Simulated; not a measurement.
# Collinear magnetic orders of GdScGe, part 2 of 2

Does GdScGe prefer parallel or opposed moments?

Plane-wave spin-polarised DFT; first run at PBEsol with U = 7.8 eV on Gd f; each input names its own settings.

So far, largest site moment (μB): step 2 (run 1 (ferro ++)) 7.28; step 3 (order 2, typed as antiferro +−) 7.13.

In doubt: couplings from runs with rigid moments are approximate, which bears on exchange couplings and what follows from them.

### Step 6. Run 5 (antiferro q=(1/2,1/2,1/2) +−−+)

Level of this step: PBEsol with U = 7.8 eV on Gd f; plane-wave spin-polarised DFT, collinear, default PAW files, self-consistent single point.

The density is converged from the given moments; the state reached depends on that start.

This order needs a doubled cell of 12 atoms.

Input file input.yaml:

```yaml
crystal:
  lattice:
    - [-4.253084604, 4.253084604, 15.6650611968]
    - [0.0, 0.0, 15.6650611968]
    - [0.0, 4.253084604, 0.0]
  atoms:
    - { symbol: Gd, position: [0.0, 0.67811718, 0.0], spin: 7.0 }
    - { symbol: Gd, position: [0.5, 0.67811718, 0.0], spin: -7.0 }
    - { symbol: Gd, position: [0.0, 0.32188282, 0.0], spin: -7.0 }
    - { symbol: Gd, position: [0.5, 0.32188282, 0.0], spin: 7.0 }
    - { symbol: Sc, position: [0.0, 0.0, 0.5] }
    - { symbol: Sc, position: [0.5, 0.0, 0.5] }
    - { symbol: Sc, position: [0.5, 0.5, 0.5] }
    - { symbol: Sc, position: [0.0, 0.5, 0.5] }
    - { symbol: Ge, position: [0.0, 0.12484763, 0.0] }
    - { symbol: Ge, position: [0.5, 0.12484763, 0.0] }
    - { symbol: Ge, position: [0.0, 0.87515237, 0.0] }
    - { symbol: Ge, position: [0.5, 0.87515237, 0.0] }
magnetization:
  spin_polarized: true
kpoints:
  mp_grid: { grid: [7, 14, 14] }
hamiltonian:
  xc: pbesol
  hubbard:
    sites: [{ species: Gd, l: f, u_eff: 7.8 }]
    projectors: ortho-atomic
scf:
  occupations: { method: fermi_dirac, width: 0.1 }
  lower_state_search: "off"
checkpoint:
  write: ground.run
  compress: false
  write_wavefunctions: false
  write_every: 100000
```

On the command line:

```sh
$ dft run input.yaml --threads 4 --pin off --max-ram 8192MiB --backend cpu --events-out ev --progress --plain --runs-dir out
```

Numbers of over 12 decimals in the logs are rounded to 6 here.

The program printed:

```text
[...]
Crystal: 12 atoms, lattice volume = 283.361 Å³
Basis set: ecut = 420 eV, 5501 PW (Γ), FFT grids on a1−a2−a3, a2, a3
Bands: 120, of which v1, the nominal top of the filled ones, is band 86 counted from 1 (85 counted from 0)
Symmetry: 16 space group operations
[...]
k-points: 144 of 1372
[...]
Starting moments: Σ|m| = 28 μB on 4 of 12 sites
[...]
Free energy (F): -62380.166432 eV
[...]
Internal energy: -62379.806884 eV  (E = F + TS)
E sigma→0 (E₀):  -62379.986658 eV
Entropy (-TS):   -0.359549 eV (-29.962 meV/atom)
Fermi energy:    11.803893 eV
[...]
Occupation matrices written to <dir>
[key lines of the parts left out:]
SCF converged after 14 iterations
Magnetization: 0.0000 μB (86.0000 up, 86.0000 down)
```

Wall time 3 min (4 threads of Arm Neoverse V2, shared host); peak memory 6.4 GiB.

The run ends antiferromagnetic, with moments up to 7.27 μB, 3.76 meV an atom above the first run in free energy.

### Step 7. Order 6, typed as antiferro q=(1/2,1/2,1/2) +−+−

A self-consistent run from these starting moments shows which magnetic state they lead to.

This order needs a doubled cell of 12 atoms.

input.yaml: that of step 6 with these lines changed.

```diff
@@ -8,4 +8,4 @@
     - { symbol: Gd, position: [0.5, 0.67811718, 0.0], spin: -7.0 }
-    - { symbol: Gd, position: [0.0, 0.32188282, 0.0], spin: -7.0 }
-    - { symbol: Gd, position: [0.5, 0.32188282, 0.0], spin: 7.0 }
+    - { symbol: Gd, position: [0.0, 0.32188282, 0.0], spin: 7.0 }
+    - { symbol: Gd, position: [0.5, 0.32188282, 0.0], spin: -7.0 }
     - { symbol: Sc, position: [0.0, 0.0, 0.5] }
```

The program printed:

```text
[...]
Crystal: 12 atoms, lattice volume = 283.361 Å³
Basis set: ecut = 420 eV, 5501 PW (Γ), FFT grids on a1−a2−a3, a2, a3
Bands: 120, of which v1, the nominal top of the filled ones, is band 86 counted from 1 (85 counted from 0)
Symmetry: 16 space group operations
[...]
k-points: 144 of 1372
[...]
Starting moments: Σ|m| = 28 μB on 4 of 12 sites
[...]
Free energy (F): -62379.901682 eV
[...]
Internal energy: -62379.438016 eV  (E = F + TS)
E sigma→0 (E₀):  -62379.669849 eV
Entropy (-TS):   -0.463666 eV (-38.639 meV/atom)
Fermi energy:    11.760253 eV
[...]
Occupation matrices written to <dir>
[key lines of the parts left out:]
SCF converged after 14 iterations
Magnetization: 0.0000 μB (86.0000 up, 86.0000 down)
```

Wall time 3.1 min (4 threads); peak memory 6.4 GiB; 12 min of CPU time.

The run ends antiferromagnetic, with moments up to 7.14 μB, 25.8 meV an atom above the first run in free energy.

### Step 8. Energies of the orders

Lowest of the starts tried; no proof of the ground state. Ranking, by row:

```
                   typed order        final state  order kept  energy over the lowest (meV an atom)  energy (meV a magnetic atom)  largest moment (μB)  net moment (μB a cell)  atoms
                      ferro ++      ferromagnetic         yes                                     0                             0                7.279                   15.68      6
antiferro q=(1/2,1/2,1/2) +--+  antiferromagnetic         yes                                 3.756                         11.27                7.269                       0     12
antiferro q=(1/2,1/2,1/2) +-+-  antiferromagnetic         yes                                 25.82                         77.46                7.136                       0     12
                  antiferro +-  antiferromagnetic         yes                                 26.88                         80.63                7.129                       0      6
```

### Step 9. Do the couplings give these energies?

Couplings from a run on the lowest state (rigid moments), for some of the shells:

| pair | distance (Å) | mean J (meV) | range within the shell (meV) |
| --- | --- | --- | --- |
| Gd–Gd | 3.76 | 11.0 | 0 |
| Gd–Gd | 4.25 | 3.33 | 0 |
| Gd–Gd | 5.58 | 0.492 | 0 |
| Gd–Gd | 6.01 | 0.357 | 0 |
| Gd–Gd | 7.02 | 0.354 | 0 |
| Gd–Gd | 7.09 | 0.246 | 0 |
| Gd–Gd | 8.20 | -0.0129 | 0 |
| Gd–Gd | 8.39 | -0.00214 | 0 |

With E = −Σ J e·e over ordered pairs, summed pair by pair out to 11.74 Å, the orders cost (meV a magnetic atom):

```
                   typed order  self-consistent  from the couplings
                      ferro ++              0.0                 0.0
antiferro q=(1/2,1/2,1/2) +--+             11.3                 3.9
antiferro q=(1/2,1/2,1/2) +-+-             77.5                94.2
                  antiferro +-             80.6                95.6
```

### Step 10. Results

| Property | Result |
| --- | --- |
| lowest state found | ferromagnetic (typed ferro ++) |
| largest site moment in that state | 7.28 μB |
| net moment a cell in that state | 15.7 μB |
| next state | antiferromagnetic, 11.3 meV a magnetic atom higher |

In words: Of the runs that finished, the ferromagnetic state from the start «ferro ++» lies lowest, with moments up to 7.28 μB, 11 meV a magnetic atom below the next, an antiferromagnetic state. The moments on Gd change by no more than 3 % between the orders, so they keep their size. The couplings rank the orders as the self-consistent runs do; the largest miss is 16.7 meV, on an order at 77.5 meV. Not in the ranking, since the run did not finish: «antiferro q=(0,1/2,0) +−−+» and «antiferro q=(0,1/2,0) +−+−». These are free energies at a smearing of 0.1 eV.

**Limits.** Only free energies at a smearing of 0.1 eV are compared; with states at the Fermi level the differences shift at zero width. Only the starts of this study were tried; further patterns, canted and longer-period orders are not in the ranking. The cell is a computed entry of a database, at its computed volume; whether it is the phase that this substance takes at low temperature was not checked, so the results belong to this structure alone. The program's own search for lower states was off in the run that this rests on. The 4f shell is half filled, so it carries no orbital moment to first order.

[Logs and program files are shortened in this print: banners, set-up blocks, solver, clock and traceback lines can be left out without a mark of their own.]

[Logs are printed without paths, hosts, clocks, repeated set-up lines and the standing remarks that a program may print on its own settings, such as how far it seeks lower states.]

[Hosts, paths, dates, database ids (printed as entryN), source tags and the programs' standing remarks are cut or masked in the printed files.]

[Where a cell is said to come from a database of computed structures, the database is the Materials Project.]
